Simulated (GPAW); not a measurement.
Planning a run of GPAW 26.7.0 on SnTe (Fm-3m). The input:

```python
import json
import numpy as np
from gpaw.mpi import world
from gpaw.response.g0w0 import G0W0

gw = G0W0('full.gpw',
    filename='gw',
    kpts=[0, 7],
    bands=(8, 12),
    ecut=150,
    nbands=260,
    integrate_gamma='WS',
    frequencies={'type': 'nonlinear', 'domega0': 0.3, 'omega2': 5.0},
    eta=0.05,
    nblocksmax=True)
gw.calculate()
res = {mode: {k: v for k, v in r.items() if k != 'sigma_eskwn'}
       for mode, r in gw.all_results.items()}

if world.rank == 0:
    with open('result.json', 'w') as f:
        json.dump(res, f, default=lambda x: x.tolist())
```

The database entry behind the starting cell differs from later determinations by our own check (about 0.3 % short), so it need not match the best structure at ambient conditions.

```sh
mpirun -n 8 gpaw python run.py
```

The stored states that it reads are on a 4×4×4 mesh. It takes space group Fm-3m (No. 225, cubic). Conventional cell: a = 6.302 Å, b = 6.302 Å, c = 6.302 Å, α = 90.00°, β = 90.00°, γ = 90.00°. Nearest to Sn lie 6 Te at 3.15 Å. Nearest to Te lie 6 Sn at 3.15 Å. Farther neighbours and most contacts between anions are not listed.

Q: How long will it take on 8 MPI ranks of Intel Xeon at 2.60GHz (Ice Lake), shared host, and how much memory?

It took 57 s; on shared hardware allow 28 s to 1.9 min. Peak host memory was 2.4 GiB.

The screening grows as filled bands × empty bands × pairs of k points, times the square of the screening basis for the matrix.

[Paths, hosts, dates, memory and timing lines, banners, echoed tables and standing remarks are left out of the program output.]

[Logs are printed without paths, hosts, clocks, repeated set-up lines and the standing remarks that a program may print on its own settings, such as how far it seeks lower states.]

[Runs of the session that timed out or met a known fault of the program may be left out.]

[Hosts, paths, dates, database ids (printed as entryN), source tags and the programs' standing remarks are cut or masked in the printed files.]
